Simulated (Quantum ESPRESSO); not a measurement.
# Collinear magnetic orders of CoTe with Quantum ESPRESSO, part 2 of 3

Wanted: the moments of CoTe and the energy of each order that was tried.

Quantum ESPRESSO 7.5; PBE with U = 3.5 eV on Co d (ortho-atomic projectors); plane waves with GBRV 1.5 PBE potentials, no spin-orbit coupling.

So far, absolute magnetization (μB): step 2 (run 1 (ferro ++)) 3.39.

The database entry behind the starting cell differs from later determinations by our own check (0.1 to 0.3 % short, probably kX units), so it need not match the best structure at ambient conditions.

### 3. Run 2, typed as antiferro q=(0,1/2,0) +−−+

This order needs a doubled cell of 8 atoms. The wavevector q is in fractions of the reciprocal vectors of the crystal's primitive cell, as the cells of these inputs are built from it; moments change sign between cells as cos(2π q·R).

Contents of pw.in:

```
&CONTROL
  calculation = 'scf'
  prefix = 'pwscf'
  outdir = './tmp'
  pseudo_dir = './pseudo'
  disk_io = 'nowf'
/
&SYSTEM
  ibrav = 0
  celldm(1) = 8
  nat = 8
  ntyp = 3
  ecutwfc = 40
  ecutrho = 280
  nbnd = 59
  occupations = 'smearing'
  smearing = 'fd'
  degauss = 0.00367493
  nspin = 2
  starting_magnetization(1) = 0.1765
  starting_magnetization(2) = -0.1765
  starting_magnetization(3) = 0
/
&ELECTRONS
  conv_thr = 1.6d-08
  electron_maxstep = 150
  mixing_beta = 0.3
/
ATOMIC_SPECIES
Co1    58.9332 co_pbe_v1.2.uspp.F.UPF
Co2    58.9332 co_pbe_v1.2.uspp.F.UPF
Te    127.6000 te_pbe_v1.uspp.F.UPF
CELL_PARAMETERS alat
   0.9179344650370    0.0000000000000    0.0000000000000
  -0.9179344650370    1.5899091314596    0.0000000000000
   0.0000000000000    0.0000000000000    1.2661165034993
ATOMIC_POSITIONS crystal
Co1     0.0000000000    0.0000000000    0.0000000000
Co2     0.0000000000    0.5000000000    0.0000000000
Co2     0.0000000000    0.0000000000    0.5000000000
Co1     0.0000000000    0.5000000000    0.5000000000
Te      0.3333333333    0.3333333334    0.2500000000
Te      0.3333333333    0.8333333333    0.2500000000
Te      0.6666666667    0.1666666666    0.7500000000
Te      0.6666666667    0.6666666666    0.7500000000
K_POINTS automatic
8 4 4 0 0 0
HUBBARD {ortho-atomic}
U Co1-3d 3.5000
U Co2-3d 3.5000
```

The run is started by

```bash
$ OMP_NUM_THREADS=1 mpirun -n 4 pw.x -nk 4 -in pw.in > pw.out
```

The program printed:

```text
[banner, memory and clock lines left out]
Program PWSCF v.7.5 starts

     Message from routine setup:
     using ibrav=0 with symmetry is DISCOURAGED, use correct ibrav instead

     bravais-lattice index     =            0
     lattice parameter (alat)  =       8.0000  a.u.
     unit-cell volume          =     946.0795 (a.u.)^3
     number of atoms/cell      =            8
     number of atomic types    =            3
     number of electrons       =        92.00
     number of Kohn-Sham states=           59
     kinetic-energy cutoff     =      40.0000  Ry
     charge density cutoff     =     280.0000  Ry
     scf convergence threshold =      1.6E-08
     mixing beta               =       0.3000
     number of iterations used =            8  plain     mixing
     Exchange-correlation= SLA  PW   PBE  PBE
                           (   1   4   3   4   0   0   0)
     Hubbard projectors: ortho-atomic
     Hubbard parameters of DFT+U (Dudarev formulation) in eV:
     U(Co1-3d) =  3.5000
     U(Co2-3d) =  3.5000

     Internal variables: lda_plus_u =T, lda_plus_u_kind = 0

     Internal variables: orbital_resolved =F, hub_pot_fix =F, apply_U = F

     celldm(1)=   8.000000  celldm(2)=   0.000000  celldm(3)=   0.000000
     celldm(4)=   0.000000  celldm(5)=   0.000000  celldm(6)=   0.000000

     crystal axes: (cart. coord. in units of alat)
               a(1) = (   0.917934   0.000000   0.000000 )
               a(2) = (  -0.917934   1.589909   0.000000 )
               a(3) = (   0.000000   0.000000   1.266117 )

     reciprocal axes: (cart. coord. in units 2 pi/alat)
               b(1) = (  1.089402  0.628967 -0.000000 )
               b(2) = (  0.000000  0.628967  0.000000 )
               b(3) = (  0.000000 -0.000000  0.789817 )

     PseudoPot. # 1 for Co read from file:
     co_pbe_v1.2.uspp.F.UPF
     Pseudo is Ultrasoft + core correction, Zval = 17.0

     PseudoPot. # 2 for Co read from file:
     co_pbe_v1.2.uspp.F.UPF
     Pseudo is Ultrasoft + core correction, Zval = 17.0

     PseudoPot. # 3 for Te read from file:
     te_pbe_v1.uspp.F.UPF
     Pseudo is Ultrasoft + core correction, Zval =  6.0

     atomic species   valence    mass     pseudopotential
     Co1              17.00    58.93320     Co( 1.00)
     Co2              17.00    58.93320     Co( 1.00)
     Te                6.00   127.60000     Te( 1.00)

     Starting magnetic structure
     atomic species   magnetization
     Co1             0.176
     Co2            -0.176
     Te              0.000

      8 Sym. Ops., with inversion, found ( 4 have fractional translation)

   Cartesian axes

     site n.     atom                  positions (alat units)
         1        Co1    tau(   1) = (   0.0000000   0.0000000   0.0000000  )
         2        Co2    tau(   2) = (  -0.4589672   0.7949546   0.0000000  )
         3        Co2    tau(   3) = (   0.0000000   0.0000000   0.6330583  )
         4        Co1    tau(   4) = (  -0.4589672   0.7949546   0.6330583  )
         5        Te     tau(   5) = (  -0.0000000   0.5299697   0.3165291  )
         6        Te     tau(   6) = (  -0.4589672   1.3249243   0.3165291  )
         7        Te     tau(   7) = (   0.4589672   0.2649849   0.9495874  )
         8        Te     tau(   8) = (   0.0000000   1.0599394   0.9495874  )

     number of k points=    39  Fermi-Dirac smearing, width (Ry)=  0.0037
                       cart. coord. in units 2pi/alat
        k(    1) = (   0.0000000   0.0000000   0.0000000), wk =   0.0078125
        k(    2) = (   0.0000000   0.0000000   0.1974542), wk =   0.0156250
        k(    3) = (   0.0000000   0.0000000  -0.3949084), wk =   0.0078125
        k(    4) = (   0.0000000   0.1572417   0.0000000), wk =   0.0156250
        k(    5) = (   0.0000000   0.1572417   0.1974542), wk =   0.0312500
        [... 34 further k-points ...]

     Dense  grid:    74897 G-vectors     FFT dimensions: (  40,  80,  54)

     Smooth grid:    32307 G-vectors     FFT dimensions: (  30,  60,  48)

     Check: negative core charge=   -0.000012
     Generating pointlists ...
     new r_m :   0.2546 (alat units)  2.0371 (a.u.) for type    1
     new r_m :   0.2546 (alat units)  2.0371 (a.u.) for type    2
     new r_m :   0.2546 (alat units)  2.0371 (a.u.) for type    3

     Initial potential from superposition of free atoms

     starting charge      87.9991, renormalised to      92.0000

     STARTING HUBBARD OCCUPATIONS:

     =================== HUBBARD OCCUPATIONS ===================
     ------------------------ ATOM    1 ------------------------
     Tr[ns(  1)] (up, down, total) =   5.00000  2.00000  7.00000
     Atomic magnetic moment for atom   1 =   3.00000
     [... lines left out ...]
     ------------------------ ATOM    2 ------------------------
     Tr[ns(  2)] (up, down, total) =   2.00000  5.00000  7.00000
     Atomic magnetic moment for atom   2 =  -3.00000
     [... lines left out ...]
     ------------------------ ATOM    3 ------------------------
     Tr[ns(  3)] (up, down, total) =   2.00000  5.00000  7.00000
     Atomic magnetic moment for atom   3 =  -3.00000
     [... lines left out ...]
     ------------------------ ATOM    4 ------------------------
     Tr[ns(  4)] (up, down, total) =   5.00000  2.00000  7.00000
     Atomic magnetic moment for atom   4 =   3.00000
     [... lines left out ...]
     Number of occupied Hubbard levels =   28.0000

     Atomic wfc used for Hubbard projectors are orthogonalized

     Starting wfcs are   68 randomized atomic wfcs

     Self-consistent Calculation

     iteration #  1     ecut=    40.00 Ry     beta= 0.30
     Davidson diagonalization with overlap
     ethr =  1.00E-02,  avg # of iterations =  3.9

     =================== HUBBARD OCCUPATIONS ===================
     ------------------------ ATOM    1 ------------------------
     Tr[ns(  1)] (up, down, total) =   4.13871  0.90446  5.04316
     Atomic magnetic moment for atom   1 =   3.23425
     [... lines left out ...]
     ------------------------ ATOM    2 ------------------------
     Tr[ns(  2)] (up, down, total) =   0.90448  4.14123  5.04571
     Atomic magnetic moment for atom   2 =  -3.23675
     [... lines left out ...]
     ------------------------ ATOM    3 ------------------------
     Tr[ns(  3)] (up, down, total) =   0.90448  4.14123  5.04571
     Atomic magnetic moment for atom   3 =  -3.23675
     [... lines left out ...]
     ------------------------ ATOM    4 ------------------------
     Tr[ns(  4)] (up, down, total) =   4.13871  0.90446  5.04316
     Atomic magnetic moment for atom   4 =   3.23425
     [... lines left out ...]
     Number of occupied Hubbard levels =   20.1777

     total energy              =   -1287.52524571 Ry
     estimated scf accuracy    <      35.11607424 Ry

     total magnetization       =     0.01 Bohr mag/cell
     absolute magnetization    =    13.51 Bohr mag/cell

     iteration #  2     ecut=    40.00 Ry     beta= 0.30
     Davidson diagonalization with overlap
     ethr =  1.00E-02,  avg # of iterations =  3.7

     total energy              =   -1295.76170491 Ry
     estimated scf accuracy    <      37.76196118 Ry

     total magnetization       =    -0.00 Bohr mag/cell
     absolute magnetization    =     1.02 Bohr mag/cell

     [... further iterations left out ...]

     iteration # 22     ecut=    40.00 Ry     beta= 0.30
     Davidson diagonalization with overlap
     ethr =  3.76E-11,  avg # of iterations =  2.0

     total energy              =   -1299.34527890 Ry
     estimated scf accuracy    <       0.00000002 Ry

     total magnetization       =     0.00 Bohr mag/cell
     absolute magnetization    =     6.83 Bohr mag/cell

     iteration # 23     ecut=    40.00 Ry     beta= 0.30
     Davidson diagonalization with overlap
     ethr =  2.18E-11,  avg # of iterations =  2.1

     Magnetic moment per site  (integrated on atomic sphere of radius R)
     atom   1 (R=0.255)  charge= 15.9215  magn=  1.4823
     atom   2 (R=0.255)  charge= 15.9215  magn= -1.4823
     atom   3 (R=0.255)  charge= 15.9215  magn= -1.4823
     atom   4 (R=0.255)  charge= 15.9215  magn=  1.4823
     atom   5 (R=0.255)  charge=  2.9525  magn=  0.0000
     atom   6 (R=0.255)  charge=  2.9525  magn=  0.0000
     atom   7 (R=0.255)  charge=  2.9525  magn=  0.0000
     atom   8 (R=0.255)  charge=  2.9525  magn=  0.0000

     End of self-consistent calculation

     =================== HUBBARD OCCUPATIONS ===================
     ------------------------ ATOM    1 ------------------------
     Tr[ns(  1)] (up, down, total) =   4.69391  3.20782  7.90173
     Atomic magnetic moment for atom   1 =   1.48609
     [... lines left out ...]
     ------------------------ ATOM    2 ------------------------
     Tr[ns(  2)] (up, down, total) =   3.20780  4.69390  7.90171
     Atomic magnetic moment for atom   2 =  -1.48610
     [... lines left out ...]
     ------------------------ ATOM    3 ------------------------
     Tr[ns(  3)] (up, down, total) =   3.20780  4.69390  7.90171
     Atomic magnetic moment for atom   3 =  -1.48610
     [... lines left out ...]
     ------------------------ ATOM    4 ------------------------
     Tr[ns(  4)] (up, down, total) =   4.69391  3.20782  7.90173
     Atomic magnetic moment for atom   4 =   1.48609
     [... lines left out ...]
     Number of occupied Hubbard levels =   31.6069

     [... lines left out ...]
     the Fermi energy is    12.8135 ev

!    total energy              =   -1299.34527895 Ry
     estimated scf accuracy    <       0.00000001 Ry
     smearing contrib. (-TS)   =      -0.00106192 Ry
     internal energy E=F+TS    =   -1299.34421704 Ry

     The total energy is F=E-TS. E is the sum of the following terms:
     one-electron contribution =    -958.40214897 Ry
     hartree contribution      =     528.20501506 Ry
     xc contribution           =    -189.69696319 Ry
     ewald contribution        =    -679.89886466 Ry
     Hubbard energy            =       0.44874472 Ry

     total magnetization       =     0.00 Bohr mag/cell
     absolute magnetization    =     6.83 Bohr mag/cell

     convergence has been achieved in  23 iterations
```

It took 4.1 min on 4 MPI ranks of Intel Xeon Platinum 8559C (Emerald Rapids), shared host; peak memory 1.2 GiB; 16 min of CPU time.

Spin moment in the atom's sphere by atom:

| atom | spin moment in the atom's sphere (μB) |
| --- | --- |
| Co1 | 1.48 |
| Co2 | -1.48 |
| Co3 | -1.48 |
| Co4 | 1.48 |
| Te5 | 0.00 |
| Te6 | 0.00 |
| Te7 | 0.00 |
| Te8 | 0.00 |

Read from the output:

```
smearing term TS       : 0.01445 eV
magnetization          : 0 μB
absolute magnetization : 6.834 μB
final state            : antiferromagnetic
```

### 4. Run 3 (antiferro +−)

Contents of pw.in:

```
&CONTROL
  calculation = 'scf'
  prefix = 'pwscf'
  outdir = './tmp'
  pseudo_dir = './pseudo'
  disk_io = 'nowf'
/
&SYSTEM
  ibrav = 0
  celldm(1) = 8
  nat = 4
  ntyp = 3
  ecutwfc = 40
  ecutrho = 280
  nbnd = 32
  occupations = 'smearing'
  smearing = 'fd'
  degauss = 0.00367493
  nspin = 2
  starting_magnetization(1) = 0.1765
  starting_magnetization(2) = -0.1765
  starting_magnetization(3) = 0
/
&ELECTRONS
  conv_thr = 8d-09
  electron_maxstep = 150
  mixing_beta = 0.3
/
ATOMIC_SPECIES
Co1    58.9332 co_pbe_v1.2.uspp.F.UPF
Co2    58.9332 co_pbe_v1.2.uspp.F.UPF
Te    127.6000 te_pbe_v1.uspp.F.UPF
CELL_PARAMETERS alat
   0.9179344650370    0.0000000000000    0.0000000000000
  -0.4589672325185    0.7949545657298    0.0000000000000
   0.0000000000000    0.0000000000000    1.2661165034993
ATOMIC_POSITIONS crystal
Co1     0.0000000000    0.0000000000    0.0000000000
Co2     0.0000000000    0.0000000000    0.5000000000
Te      0.3333333333    0.6666666667    0.2500000000
Te      0.6666666667    0.3333333333    0.7500000000
K_POINTS automatic
8 8 4 0 0 0
HUBBARD {ortho-atomic}
U Co1-3d 3.5000
U Co2-3d 3.5000
```

The program printed:

```text
     [... lines left out ...]
Program PWSCF v.7.5 starts
     [... lines left out ...]
     number of atoms/cell      =            4
     [... lines left out ...]
     number of electrons       =        46.00
     number of Kohn-Sham states=           32
     kinetic-energy cutoff     =      40.0000  Ry
     charge density cutoff     =     280.0000  Ry
     scf convergence threshold =      8.0E-09
     [... lines left out ...]
     12 Sym. Ops., with inversion, found
     [... lines left out ...]
     number of k points=    35  Fermi-Dirac smearing, width (Ry)=  0.0037
     [... lines left out ...]
     iteration # 22     ecut=    40.00 Ry     beta= 0.30
     [... lines left out ...]
     Magnetic moment per site  (integrated on atomic sphere of radius R)
     atom   1 (R=0.255)  charge= 15.9265  magn=  1.3740
     atom   2 (R=0.255)  charge= 15.9265  magn= -1.3738
     atom   3 (R=0.255)  charge=  2.9461  magn=  0.0000
     atom   4 (R=0.255)  charge=  2.9461  magn=  0.0000
     [... lines left out ...]
     Tr[ns(  1)] (up, down, total) =   4.64835  3.26566  7.91401
     [... lines left out ...]
     Tr[ns(  2)] (up, down, total) =   3.26579  4.64825  7.91403
     [... lines left out ...]
     the Fermi energy is    12.7461 ev
!    total energy              =    -649.64277904 Ry
     estimated scf accuracy    <          6.1E-09 Ry
     smearing contrib. (-TS)   =      -0.00185208 Ry
     [... lines left out ...]
     total magnetization       =     0.00 Bohr mag/cell
     absolute magnetization    =     3.11 Bohr mag/cell
     convergence has been achieved in  22 iterations
```

Run time: 58 s. Hardware: 4 MPI ranks; peak memory 0.52 GiB; 3.9 min of CPU time.

Spin moment in the atom's sphere by atom:

| atom | spin moment in the atom's sphere (μB) |
| --- | --- |
| Co1 | 1.37 |
| Co2 | -1.37 |
| Te3 | 0.00 |
| Te4 | 0.00 |

Numbers from this step:

```yaml
smearing_term_ts: 0.02520 eV
magnetization: 0 μB
absolute_magnetization: 3.107 μB
final_state: antiferromagnetic
```

### 5. Run 4, typed as antiferro q=(0,1/2,0) +−+−

This order needs a doubled cell of 8 atoms.

Contents of pw.in:

```
&CONTROL
  calculation = 'scf'
  prefix = 'pwscf'
  outdir = './tmp'
  pseudo_dir = './pseudo'
  disk_io = 'nowf'
/
&SYSTEM
  ibrav = 0
  celldm(1) = 8
  nat = 8
  ntyp = 3
  ecutwfc = 40
  ecutrho = 280
  nbnd = 59
  occupations = 'smearing'
  smearing = 'fd'
  degauss = 0.00367493
  nspin = 2
  starting_magnetization(1) = 0.1765
  starting_magnetization(2) = -0.1765
  starting_magnetization(3) = 0
/
&ELECTRONS
  conv_thr = 1.6d-08
  electron_maxstep = 150
  mixing_beta = 0.3
/
ATOMIC_SPECIES
Co1    58.9332 co_pbe_v1.2.uspp.F.UPF
Co2    58.9332 co_pbe_v1.2.uspp.F.UPF
Te    127.6000 te_pbe_v1.uspp.F.UPF
CELL_PARAMETERS alat
   0.9179344650370    0.0000000000000    0.0000000000000
  -0.9179344650370    1.5899091314596    0.0000000000000
   0.0000000000000    0.0000000000000    1.2661165034993
ATOMIC_POSITIONS crystal
Co1     0.0000000000    0.0000000000    0.0000000000
Co2     0.0000000000    0.5000000000    0.0000000000
Co1     0.0000000000    0.0000000000    0.5000000000
Co2     0.0000000000    0.5000000000    0.5000000000
Te      0.3333333333    0.3333333334    0.2500000000
Te      0.3333333333    0.8333333333    0.2500000000
Te      0.6666666667    0.1666666666    0.7500000000
Te      0.6666666667    0.6666666666    0.7500000000
K_POINTS automatic
8 4 4 0 0 0
HUBBARD {ortho-atomic}
U Co1-3d 3.5000
U Co2-3d 3.5000
```

The program printed:

```text
     [... lines left out ...]
Program PWSCF v.7.5 starts
     [... lines left out ...]
     number of atoms/cell      =            8
     [... lines left out ...]
     number of electrons       =        92.00
     number of Kohn-Sham states=           59
     kinetic-energy cutoff     =      40.0000  Ry
     charge density cutoff     =     280.0000  Ry
     scf convergence threshold =      1.6E-08
     [... lines left out ...]
      8 Sym. Ops., with inversion, found ( 4 have fractional translation)
     [... lines left out ...]
     number of k points=    39  Fermi-Dirac smearing, width (Ry)=  0.0037
     [... lines left out ...]
     iteration # 28     ecut=    40.00 Ry     beta= 0.30
     [... lines left out ...]
     Magnetic moment per site  (integrated on atomic sphere of radius R)
     atom   1 (R=0.255)  charge= 15.9127  magn=  1.5048
     atom   2 (R=0.255)  charge= 15.9127  magn= -1.5049
     atom   3 (R=0.255)  charge= 15.9127  magn=  1.5048
     atom   4 (R=0.255)  charge= 15.9127  magn= -1.5049
     atom   5 (R=0.255)  charge=  2.9568  magn= -0.0127
     atom   6 (R=0.255)  charge=  2.9567  magn=  0.0126
     atom   7 (R=0.255)  charge=  2.9567  magn=  0.0126
     atom   8 (R=0.255)  charge=  2.9568  magn= -0.0127
     [... lines left out ...]
     Tr[ns(  1)] (up, down, total) =   4.69786  3.18071  7.87857
     [... lines left out ...]
     Tr[ns(  2)] (up, down, total) =   3.18065  4.69796  7.87861
     [... lines left out ...]
     Tr[ns(  3)] (up, down, total) =   4.69786  3.18071  7.87857
     [... lines left out ...]
     Tr[ns(  4)] (up, down, total) =   3.18065  4.69796  7.87861
     [... lines left out ...]
     the Fermi energy is    12.9013 ev
!    total energy              =   -1299.31115408 Ry
     estimated scf accuracy    <       0.00000001 Ry
     smearing contrib. (-TS)   =      -0.00238477 Ry
     [... lines left out ...]
     total magnetization       =    -0.00 Bohr mag/cell
     absolute magnetization    =     6.63 Bohr mag/cell
     convergence has been achieved in  28 iterations
```

The job ended after 4.4 min (4 MPI ranks; peak memory 1.2 GiB).

Read from the output:

```
smearing term TS       : 0.03245 eV
magnetization          : 0 μB
absolute magnetization : 6.634 μB
final state            : antiferromagnetic
largest moment         : 1.505 μB
```

(Continued in part 3 of 3.)

[Logs and program files are shortened in this print: banners, set-up blocks, solver, clock and traceback lines can be left out without a mark of their own.]

[Logs are printed without paths, hosts, clocks, repeated set-up lines and the standing remarks that a program may print on its own settings, such as how far it seeks lower states.]

[Hosts, paths, dates, database ids (printed as entryN), source tags and the programs' standing remarks are cut or masked in the printed files.]

[Where a cell is said to come from a database of computed structures, the database is the Materials Project.]
